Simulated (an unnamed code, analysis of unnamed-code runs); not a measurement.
# Migration in AlGaN2 (P3m1): V_Ga hop (3.1 Å), charge −3

Wanted: path and barrier of a jump of Ga in AlGaN2 (P3m1) at charge −3. The case: V_Ga hop (3.1 Å), in a cell of 72 host atoms with 1 Ga taken out.

Main program and level: unnamed code; plane-wave PAW DFT, PBEsol; nudged elastic band between two relaxed defect structures at fixed charge in a uniform background.

## (1) Set-up

The cell holds 71 atoms: 18 Al, 17 Ga and 36 N. Cell: a = 9.440 Å, b = 9.440 Å, c = 10.193 Å, α = 90.0°, β = 90.0°, γ = 120.0°. It derives from AlGaN2 (space group P3m1). Nearest the centre at fractional (0.722, 0.444, 0.749): N63 at 1.12 Å, Ga61 at 1.57 Å, N24 at 2.49 Å, N71 at 2.49 Å, N62 at 2.51 Å, N38 at 2.51 Å, Al56 at 2.69 Å, Al60 at 2.72 Å. The cell carries charge −3.

Structure file:

```xyz
71
Lattice="9.4401 0.0000 0.0000 -4.7200 8.1753 0.0000 0.0000 0.0000 10.1926" Properties=species:S:1:pos:R:3 pbc="T T T"
Al    0.0000    0.0000    5.0939
Ga    1.5733    0.9084    2.5339
N     1.5733    0.9084    0.5736
N     0.0000    0.0000    3.1959
Al    0.0000    0.0000   10.1902
Ga    1.5733    0.9084    7.6302
N     1.5733    0.9084    5.6700
N     0.0000    0.0000    8.2923
Al   -1.5733    2.7251    5.0939
Ga    0.0000    3.6335    2.5339
N     0.0000    3.6335    0.5736
N    -1.5733    2.7251    3.1959
Al   -1.5733    2.7251   10.1902
Ga    0.0000    3.6335    7.6302
N     0.0000    3.6335    5.6700
N    -1.5733    2.7251    8.2923
Al   -3.1467    5.4502    5.0939
Ga   -1.5733    6.3586    2.5339
N    -1.5733    6.3586    0.5736
N    -3.1467    5.4502    3.1959
Al   -3.1467    5.4502   10.1902
Ga   -1.5733    6.3586    7.6302
N    -1.5733    6.3586    5.6700
N    -3.1467    5.4502    8.2923
Al    3.1467    0.0000    5.0939
Ga    4.7200    0.9084    2.5339
N     4.7200    0.9084    0.5736
N     3.1467    0.0000    3.1959
Al    3.1467    0.0000   10.1902
Ga    4.7200    0.9084    7.6302
N     4.7200    0.9084    5.6700
N     3.1467    0.0000    8.2923
Al    1.5733    2.7251    5.0939
Ga    3.1467    3.6335    2.5339
N     3.1467    3.6335    0.5736
N     1.5733    2.7251    3.1959
Al    1.5733    2.7251   10.1902
N     3.1467    3.6335    5.6700
N     1.5733    2.7251    8.2923
Al    0.0000    5.4502    5.0939
Ga    1.5733    6.3586    2.5339
N     1.5733    6.3586    0.5736
N     0.0000    5.4502    3.1959
Al    0.0000    5.4502   10.1902
Ga    1.5733    6.3586    7.6302
N     1.5733    6.3586    5.6700
N     0.0000    5.4502    8.2923
Al    6.2934    0.0000    5.0939
Ga    7.8667    0.9084    2.5339
N     7.8667    0.9084    0.5736
N     6.2934    0.0000    3.1959
Al    6.2934    0.0000   10.1902
Ga    7.8667    0.9084    7.6302
N     7.8667    0.9084    5.6700
N     6.2934    0.0000    8.2923
Al    4.7200    2.7251    5.0939
Ga    6.2934    3.6335    2.5339
N     6.2934    3.6335    0.5736
N     4.7200    2.7251    3.1959
Al    4.7200    2.7251   10.1902
Ga    6.2934    3.6335    7.6302
N     6.2934    3.6335    5.6700
N     4.7200    2.7251    8.2923
Al    3.1467    5.4502    5.0939
Ga    4.7200    6.3586    2.5339
N     4.7200    6.3586    0.5736
N     3.1467    5.4502    3.1959
Al    3.1467    5.4502   10.1902
Ga    4.7200    6.3586    7.6302
N     4.7200    6.3586    5.6700
N     3.1467    5.4502    8.2923
```

The cell's shortest repeat is 9.4 Å.

## (2) Relaxation of the start point, charge −3

A barrier is counted from a minimum, so both ends are relaxed first. Small random displacements break the symmetry of the ideal sites, so that the defect can distort if it gains by it. The charge of −3 is set by the electron count, and a uniform background keeps the cell neutral.

Input file qm3.start/input.yaml:

```yaml
crystal:
  lattice:
    - [9.44005648, 0.0, 0.0]
    - [-4.72002824, 8.17532872, 0.0]
    - [0.0, 0.0, 10.19263602]
  atoms:
    - { symbol: Al, position: [0.0, 0.0, 0.49976451] }
    - { symbol: Ga, position: [0.22222222, 0.11111111, 0.24860215] }
    - { symbol: "N", position: [0.22222222, 0.11111111, 0.05627952] }
    - { symbol: "N", position: [0.0, 0.0, 0.31355382] }
    - { symbol: Al, position: [0.0, 0.0, 0.99976451] }
    - { symbol: Ga, position: [0.22222222, 0.11111111, 0.74860215] }
    - { symbol: "N", position: [0.22222222, 0.11111111, 0.55627952] }
    - { symbol: "N", position: [0.0, 0.0, 0.81355382] }
    - { symbol: Al, position: [0.0, 0.33333333, 0.49976451] }
    - { symbol: Ga, position: [0.22222222, 0.44444444, 0.24860215] }
    - { symbol: "N", position: [0.22222222, 0.44444444, 0.05627952] }
    - { symbol: "N", position: [0.0, 0.33333333, 0.31355382] }
    - { symbol: Al, position: [0.0, 0.33333333, 0.99976451] }
    - { symbol: Ga, position: [0.22222222, 0.44444444, 0.74860215] }
    - { symbol: "N", position: [0.22222222, 0.44444444, 0.55627952] }
    - { symbol: "N", position: [0.0, 0.33333333, 0.81355382] }
    - { symbol: Al, position: [0.0, 0.66666667, 0.49976451] }
    - { symbol: Ga, position: [0.22222222, 0.77777778, 0.24860215] }
    - { symbol: "N", position: [0.22222222, 0.77777778, 0.05627952] }
    - { symbol: "N", position: [0.0, 0.66666667, 0.31355382] }
    - { symbol: Al, position: [0.0, 0.66666667, 0.99976451] }
    - { symbol: Ga, position: [0.22222222, 0.77777778, 0.74860215] }
    - { symbol: "N", position: [0.22222222, 0.77777778, 0.55627952] }
    - { symbol: "N", position: [0.0, 0.66666667, 0.81355382] }
    - { symbol: Al, position: [0.33333333, 0.0, 0.49976451] }
    - { symbol: Ga, position: [0.55555556, 0.11111111, 0.24860215] }
    - { symbol: "N", position: [0.55555556, 0.11111111, 0.05627952] }
    - { symbol: "N", position: [0.33333333, 0.0, 0.31355382] }
    - { symbol: Al, position: [0.33333333, 0.0, 0.99976451] }
    - { symbol: Ga, position: [0.55555556, 0.11111111, 0.74860215] }
    - { symbol: "N", position: [0.55555556, 0.11111111, 0.55627952] }
    - { symbol: "N", position: [0.33333333, 0.0, 0.81355382] }
    - { symbol: Al, position: [0.33333333, 0.33333333, 0.49976451] }
    - { symbol: Ga, position: [0.55555556, 0.44444444, 0.24860215] }
    - { symbol: "N", position: [0.55555556, 0.44444444, 0.05627952] }
    - { symbol: "N", position: [0.33333333, 0.33333333, 0.31355382] }
    - { symbol: Al, position: [0.33333333, 0.33333333, 0.99976451] }
    - { symbol: "N", position: [0.55555556, 0.44444444, 0.55627952] }
    - { symbol: "N", position: [0.33333333, 0.33333333, 0.81355382] }
    - { symbol: Al, position: [0.33333333, 0.66666667, 0.49976451] }
    - { symbol: Ga, position: [0.55555556, 0.77777778, 0.24860215] }
    - { symbol: "N", position: [0.55555556, 0.77777778, 0.05627952] }
    - { symbol: "N", position: [0.33333333, 0.66666667, 0.31355382] }
    - { symbol: Al, position: [0.33333333, 0.66666667, 0.99976451] }
    - { symbol: Ga, position: [0.55555556, 0.77777778, 0.74860215] }
    - { symbol: "N", position: [0.55555556, 0.77777778, 0.55627952] }
    - { symbol: "N", position: [0.33333333, 0.66666667, 0.81355382] }
    - { symbol: Al, position: [0.66666667, 0.0, 0.49976451] }
    - { symbol: Ga, position: [0.88888889, 0.11111111, 0.24860215] }
    - { symbol: "N", position: [0.88888889, 0.11111111, 0.05627952] }
    - { symbol: "N", position: [0.66666667, 0.0, 0.31355382] }
    - { symbol: Al, position: [0.66666667, 0.0, 0.99976451] }
    - { symbol: Ga, position: [0.88888889, 0.11111111, 0.74860215] }
    - { symbol: "N", position: [0.88888889, 0.11111111, 0.55627952] }
    - { symbol: "N", position: [0.66666667, 0.0, 0.81355382] }
    - { symbol: Al, position: [0.66666667, 0.33333333, 0.49976451] }
    - { symbol: Ga, position: [0.88888889, 0.44444444, 0.24860215] }
    - { symbol: "N", position: [0.88888889, 0.44444444, 0.05627952] }
    - { symbol: "N", position: [0.66666667, 0.33333333, 0.31355382] }
    - { symbol: Al, position: [0.66666667, 0.33333333, 0.99976451] }
    - { symbol: Ga, position: [0.88888889, 0.44444444, 0.74860215] }
    - { symbol: "N", position: [0.88888889, 0.44444444, 0.55627952] }
    - { symbol: "N", position: [0.66666667, 0.33333333, 0.81355382] }
    - { symbol: Al, position: [0.66666667, 0.66666667, 0.49976451] }
    - { symbol: Ga, position: [0.88888889, 0.77777778, 0.24860215] }
    - { symbol: "N", position: [0.88888889, 0.77777778, 0.05627952] }
    - { symbol: "N", position: [0.66666667, 0.66666667, 0.31355382] }
    - { symbol: Al, position: [0.66666667, 0.66666667, 0.99976451] }
    - { symbol: Ga, position: [0.88888889, 0.77777778, 0.74860215] }
    - { symbol: "N", position: [0.88888889, 0.77777778, 0.55627952] }
    - { symbol: "N", position: [0.66666667, 0.66666667, 0.81355382] }
total_charge: -3
basis:
  ecutwfc: 420
  xc_grid: 2
hamiltonian:
  xc: pbesol
kpoints:
  mp_grid: { grid: [1, 1, 1], shift: [0.25, 0.25, 0.25] }
scf:
  occupations: { method: fixed }
  max_iter: 150
output:
  forces: true
relax:
  f_tol: 0.02
  max_steps: 70
  random_displacement: { amplitude: 0.03, seed: 5821 }
```

Launch:

```
> dft run input.yaml --threads 4 --pin off --max-ram 14131MiB --backend cpu --events-out ev --progress --plain --runs-dir out
```

Numbers of over 12 decimals in the logs are rounded to 6 here.

What it wrote:

```text
[... repeated set-up lines and file paths are left out, and long positions are rounded to six places ...]
The last accepted step is kept in <dir> (removed where the run ends without a failure and the disk answers)
Engine: dft, aarch64-unknown-linux-gnu
Pseudopotentials: kind: paw
Pseudopotential: Al, paw, valence charge 3, recommended cutoff 420 eV (normal), Al.paw
Pseudopotential: Ga, paw, valence charge 13, recommended cutoff 420 eV (normal), Ga.paw
Pseudopotential: N, paw, valence charge 5, recommended cutoff 420 eV (normal), N.paw
Functional definition: PBEsol
  exchange = pbesol_x
  correlation = pbesol_c
Crystal: 71 atoms, lattice volume = 786.622 Å³
Basis set: ecut = 420 eV, 15335 PW (Γ), exchange–correlation on 128×128×144 points (8 copies of the dense FFT grid, shifted against one another)
Bands: 300, of which v1, the nominal top of the filled ones, is band 229 counted from 1 (228 counted from 0)
Symmetry: 1 space group operations
k-points: 1
Non-local potential: Al, projectors of the file, l = 0: 2, l = 1: 2, l = 2: 1
Non-local potential: Ga, projectors of the file, l = 0: 2, l = 1: 2, l = 2: 3, l = 3: 1
Non-local potential: N, projectors of the file, l = 0: 2, l = 1: 2, l = 2: 1
PAW form: soft (Blöchl's): semilocal exchange-correlation on the pseudo side does not see the compensation charge
PAW frozen core: Al, regenerated for the run's functional, and the local potential with it (the file was generated under x = pbe(κ = 0.804, μ = 0.219515), c = pbe(β = 0.066725))
PAW frozen core: Ga, regenerated for the run's functional, and the local potential with it (the file was generated under x = pbe(κ = 0.804, μ = 0.219515), c = pbe(β = 0.066725))
PAW frozen core: N, regenerated for the run's functional, and the local potential with it (the file was generated under x = pbe(κ = 0.804, μ = 0.219515), c = pbe(β = 0.066725))
PAW one-centre angular grid: Al, 110 points (default); XC on 64 Gauss nodes
PAW one-centre angular grid: Ga, 590 points (default); XC on 64 Gauss nodes
PAW one-centre angular grid: N, 110 points (default); XC on 64 Gauss nodes
Initial density: superposition of atomic densities (neutral atoms scaled as one to the charged cell's electrons: chi_scale 0, normalization atom), corrected by the library's trained network
Initial wavefunctions: pseudopotential atomic-orbital guess
Functional: x = pbesol(κ = 0.804, μ = 0.123457), c = pbesol(β = 0.046)
SCF iter   1: F=—  HF=-86742.648379 eV  |F-HF|=—  |Δ(HF+E_count)|=         —  Δρ=3.35e-2  dr2=9.70e0  ethr=1.77e-3  ⟨swp⟩=5.0  Hψ=994  notcnv=0  defer=68
preconditioner: auto → Resta (q_TF=auto, 2.493 Å⁻¹)  ε∞=4.6  [insulator: Δε(μ)=3.416 eV  Ē_g=14.960 eV  n_scr=212 (ndim 8)  ℏωp=28.3 eV  f_vac=0.001  ε∞_Penn≈4.6]
SCF iter   2: F=—  HF=-86740.035255 eV  |F-HF|=—  |Δ(HF+E_count)|=    2.61e0  Δρ=1.09e-2  dr2=1.05e0  ethr=1.77e-3  ⟨swp⟩=2.0  Hψ=509  notcnv=0  defer=67
SCF iter   3: F=—  HF=-86739.645728 eV  |F-HF|=—  |Δ(HF+E_count)|=   3.90e-1  Δρ=4.90e-3  dr2=3.64e-1  ethr=2.29e-4  ⟨swp⟩=2.0  Hψ=485  notcnv=0  defer=67
automatic band count: iteration 3 solves 298 bands in place of 300: the levels show a gap, and the empty bands left out lie too high to hold charge; the band table lists the bands solved (type scf.n_extra_bands for more)
SCF iter   4: F=—  HF=-86739.546537 eV  |F-HF|=—  |Δ(HF+E_count)|=   9.92e-2  Δρ=1.88e-3  dr2=3.19e-2  ethr=7.94e-5  ⟨swp⟩=3.0  Hψ=434  notcnv=0  defer=67
SCF iter   5: F=—  HF=-86739.545261 eV  |F-HF|=—  |Δ(HF+E_count)|=   1.28e-3  Δρ=9.34e-4  dr2=6.43e-3  ethr=6.96e-6  ⟨swp⟩=2.0  Hψ=477  notcnv=0  defer=67
SCF iter   6: F=—  HF=-86739.544614 eV  |F-HF|=—  |Δ(HF+E_count)|=   6.47e-4  Δρ=2.96e-4  dr2=6.82e-4  ethr=1.40e-6  ⟨swp⟩=2.0  Hψ=398  notcnv=0  defer=67
SCF iter   7: F=—  HF=-86739.544465 eV  |F-HF|=—  |Δ(HF+E_count)|=   1.49e-4  Δρ=1.00e-4  dr2=9.38e-5  ethr=1.49e-7  ⟨swp⟩=2.0  Hψ=460  notcnv=0  defer=67
SCF iter   8: F=—  HF=-86739.544508 eV  |F-HF|=—  |Δ(HF+E_count)|=   4.36e-5  Δρ=3.84e-5  dr2=1.29e-5  ethr=2.05e-8  ⟨swp⟩=2.0  Hψ=458  notcnv=0  defer=67
SCF iter   9: F=-86739.544510 eV  HF=-86739.544514 eV  |F-HF|=4.00e-6  |Δ(HF+E_count)|=   5.49e-6  Δρ=2.41e-5  dr2=5.01e-6  ethr=2.18e-9  ⟨swp⟩=4.0  Hψ=871  notcnv=0
SCF 1 converged in 9 iterations: F = -86739.544510 eV  dr2 = 5.01e-6
  greatest PAW one-centre occupation: 0.996 electrons in one spin orbital (limit 2), on the Ga atom at site 29 (counted from 0), in its partial waves of l = 2
relax step   1: F+E_penalty+E_count = -86739.54450974 eV  Δ(F+E_penalty+E_count) = +0.000e0 eV  max|allowed force component| = 2.445e0 eV/Å  Δτ_max = 0.0000 Å  (9 SCF iters, dr2 threshold 1.00e-5 eV, accepted)
[... the SCF cycles and remarks between the steps are left out from here to the last step ...]
relax step   2: F+E_penalty+E_count = -86741.37621751 eV  Δ(F+E_penalty+E_count) = -1.832e0 eV  max|allowed force component| = 1.182e0 eV/Å  Δτ_max = 0.0962 Å  (6 SCF iters, dr2 threshold 1.00e-4 eV, accepted)
relax step   3: F+E_penalty+E_count = -86741.76268741 eV  Δ(F+E_penalty+E_count) = -3.865e-1 eV  max|allowed force component| = 4.716e-1 eV/Å  Δτ_max = 0.2000 Å  (6 SCF iters, dr2 threshold 8.73e-5 eV, accepted)
relax step   4: F+E_penalty+E_count = -86741.58509346 eV  Δ(F+E_penalty+E_count) = +1.776e-1 eV  max|allowed force component| = 1.440e0 eV/Å  Δτ_max = 0.1762 Å  (6 SCF iters, dr2 threshold 3.54e-5 eV, rejected (line search))
relax step   5: F+E_penalty+E_count = -86741.89070331 eV  Δ(F+E_penalty+E_count) = -1.280e-1 eV  max|allowed force component| = 1.395e-1 eV/Å  Δτ_max = 0.0881 Å  (9 SCF iters, accepted)
relax step   6: F+E_penalty+E_count = -86741.89902312 eV  Δ(F+E_penalty+E_count) = -8.320e-3 eV  max|allowed force component| = 1.401e-1 eV/Å  Δτ_max = 0.0363 Å  (6 SCF iters, dr2 threshold 1.70e-6 eV, accepted)
relax step   7: F+E_penalty+E_count = -86741.89152741 eV  Δ(F+E_penalty+E_count) = +7.496e-3 eV  max|allowed force component| = 1.306e-1 eV/Å  Δτ_max = 0.0128 Å  (5 SCF iters, dr2 threshold 1.72e-6 eV, rejected (line search))
SCF iter   1: F=—  HF=-86741.902681 eV  |F-HF|=—  |Δ(HF+E_count)|=         —  Δρ=1.18e-3  dr2=7.28e-3  ethr=1.59e-5  ⟨swp⟩=3.0  Hψ=548  notcnv=0  defer=67
automatic band count: iteration 1 solves 298 bands in place of 300: the levels show a gap, and the empty bands left out lie too high to hold charge; the band table lists the bands solved (type scf.n_extra_bands for more)
SCF iter   2: F=—  HF=-86741.901004 eV  |F-HF|=—  |Δ(HF+E_count)|=   1.68e-3  Δρ=6.42e-4  dr2=2.30e-3  ethr=1.59e-6  ⟨swp⟩=1.0  Hψ=306  notcnv=0  defer=66
SCF iter   3: F=—  HF=-86741.900345 eV  |F-HF|=—  |Δ(HF+E_count)|=   6.59e-4  Δρ=1.40e-4  dr2=1.46e-4  ethr=5.03e-7  ⟨swp⟩=2.0  Hψ=436  notcnv=0  defer=65
SCF iter   4: F=—  HF=-86741.900322 eV  |F-HF|=—  |Δ(HF+E_count)|=   2.24e-5  Δρ=4.39e-5  dr2=1.07e-5  ethr=3.18e-8  ⟨swp⟩=3.0  Hψ=454  notcnv=0  defer=65
SCF iter   5: F=—  HF=-86741.900146 eV  |F-HF|=—  |Δ(HF+E_count)|=   1.76e-4  Δρ=1.18e-5  dr2=9.50e-7  ethr=2.33e-9  ⟨swp⟩=2.0  Hψ=462  notcnv=0  defer=65
SCF iter   6: F=—  HF=-86741.900146 eV  |F-HF|=—  |Δ(HF+E_count)|=   5.52e-8  Δρ=4.22e-6  dr2=1.15e-7  ethr=2.07e-10  ⟨swp⟩=2.0  Hψ=460  notcnv=0  defer=65
SCF iter   7: F=-86741.900146 eV  HF=-86741.900146 eV  |F-HF|=4.90e-9  |Δ(HF+E_count)|=   9.92e-9  Δρ=1.23e-6  dr2=1.09e-8  ethr=2.18e-11  ⟨swp⟩=4.0  Hψ=869  notcnv=0
SCF 8 converged in 7 iterations: F = -86741.900146 eV  dr2 = 1.09e-8
relax step   8: F+E_penalty+E_count = -86741.90014616 eV  Δ(F+E_penalty+E_count) = -1.123e-3 eV  max|allowed force component| = 1.735e-2 eV/Å  Δτ_max = 0.0064 Å  (7 SCF iters, accepted)
SCF converged after 7 iterations
Free energy (F): -86741.900146 eV
Harris-Foulkes:  -86741.900146 eV  (|F-HF|=4.90e-9)
Internal energy: -86741.900146 eV  (E = F + TS)
E sigma→0 (E₀):  -86741.900146 eV
Fermi energy:    9.270812 eV
--- Per-component energies (eV) ---
  E_band       = -121.312442
  E_kinetic    = 7215.722024
  E_local      = -44999.600962  (includes V_loc(G=0)·N_el)
  E_nonlocal   = 9140.168163
  E_hartree    = 20354.697568
  E_xc         = -4071.092027
  E_vxc        = -4322.609436  (∫ρ·V_xc dr)
  E_paw        = -45811.684518  (= ΣΔE_a)
  E_vpaw       = -7864.388394  (= ΣTr[D̂ρ^β])
  E_aug_tail   = 0.002361  (compensation charges beyond the density's cutoff)
  E_ewald      = -28586.139437
  E_core_change = 16.026683  (= ΣΔE_core)
  E_smearing   = -0.000000  (= −TS)
  E_closure    = -0.000000  (closes the sum)
  E_deformation_potential = -51.699387  (in the stress; not in F)
  Σ components = -86741.900146   (vs F -86741.900146, Δ=0.00e0)
--- Forces (eV/Å), atoms counted from 1 ---
  atom   1  Al     0.00162931     0.00030002     0.00227689
  atom   2  Ga    -0.00118591    -0.00218860    -0.00249047
  [... 21 atoms left out ...]
  atom  24  N      0.00078096     0.00400777     0.00066336
  [... 5 atoms left out ...]
  atom  30  Ga    -0.00107663     0.00480782     0.00088105
  [... 7 atoms left out ...]
  atom  38  N      0.00290344    -0.00343110     0.00473300
  [... 17 atoms left out ...]
  atom  56  Al     0.00013594    -0.00027870     0.00016180
  [... 3 atoms left out ...]
  atom  60  Al     0.00202178    -0.00085273     0.00882288
  atom  61  Ga    -0.00542576    -0.00292059     0.00299073
  atom  62  N      0.00133161    -0.00397886    -0.00334562
  atom  63  N      0.00196652    -0.00106209    -0.00499155
  [... 5 atoms left out ...]
  atom  69  Ga    -0.00353464    -0.00082911    -0.00047943
  [... 1 atom left out ...]
  atom  71  N     -0.00250464     0.00245554    -0.00495539
  max |Σ_I F_I| component: 1.29e-4 eV/Å
--- Relaxed structure (8 steps of the walk, 6 accepted, 0 SCFs on fresh bases) ---
  F+E_penalty+E_count = -86741.90014616 eV   max|allowed force component| = 1.735e-2 eV/Å
  atoms:
    - { symbol: Al, position: [0.000347, -0.000333, 0.501746] }
    - { symbol: Ga, position: [0.221782, 0.111570, 0.248346] }
    [... 21 atoms left out ...]
    - { symbol: N, position: [0.000668, 0.666962, 0.813336] }
    [... 5 atoms left out ...]
    - { symbol: Ga, position: [0.557754, 0.119014, 0.750305] }
    [... 7 atoms left out ...]
    - { symbol: N, position: [0.555802, 0.444292, 0.537450] }
    [... 17 atoms left out ...]
    - { symbol: Al, position: [0.664029, 0.335995, 0.503162] }
    [... 3 atoms left out ...]
    - { symbol: Al, position: [0.665315, 0.334609, 0.995583] }
    - { symbol: Ga, position: [0.880903, 0.442109, 0.750295] }
    - { symbol: N, position: [0.889661, 0.444459, 0.555903] }
    - { symbol: N, position: [0.672423, 0.327483, 0.818930] }
    [... 5 atoms left out ...]
    - { symbol: Ga, position: [0.880781, 0.772040, 0.750221] }
    [... 1 atom left out ...]
    - { symbol: N, position: [0.672669, 0.679581, 0.819188] }
```

Run time: 80 s. Hardware: 4 threads of Arm Neoverse V2, shared host; peak memory 1.4 GiB; 5 min of CPU time.

Relaxation path:

```csv
step,energy less that of the first step (eV),largest force component (eV/Å)
1,0.0000,2.4452
2,-1.8317,1.1816
3,-2.2182,0.4716
4,-2.0406,1.4396
5,-2.3462,0.1395
6,-2.3545,0.1401
7,-2.3470,0.1306
8,-2.3556,0.0173
```

Relaxation steps 4, 7 were tried and not accepted.

The atoms that moved most (Å, from the sites as typed, ahead of the random displacement, the mean shift of all atoms taken out):

```csv
atom,dx,dy,dz,length
N38,0.003,-0.001,-0.194,0.194
N39,-0.094,-0.050,0.056,0.120
N71,-0.004,0.106,0.055,0.119
N63,0.082,-0.048,0.053,0.109
Ga69,-0.049,-0.047,0.014,0.069
Ga6,0.015,0.066,0.014,0.069
Ga34,-0.002,0.001,0.069,0.069
Ga61,-0.064,-0.019,0.015,0.068
```

Neighbours of Ga61 at the end:

```csv
atom,distance (Å)
N63,1.845
N24,1.949
N16,1.953
N62,1.983
Ga30,3.050
Al60,3.059
Al56,3.080
Ga69,3.115
Al13,3.119
Al21,3.125
Al17,3.130
N58,3.134
Al9,3.144
Ga53,3.164
```

Numbers from this step:

* free energy: -86741.9001 eV
* r.m.s. move of the farther half of the atoms: 0.02356 Å
* largest move from the ideal geometry of this structure, a common shift of the far atoms taken out: 0.1950 Å

The relaxation gained 2.356 eV and ended with a largest force component of 0.017 eV/Å.

(Part 1 of 5 ends here.)

[Logs are printed without paths, hosts, clocks, repeated set-up lines and the standing remarks that a program may print on its own settings, such as how far it seeks lower states.]

[Hosts, paths, dates, database ids (printed as entryN), source tags and the programs' standing remarks are cut or masked in the printed files.]
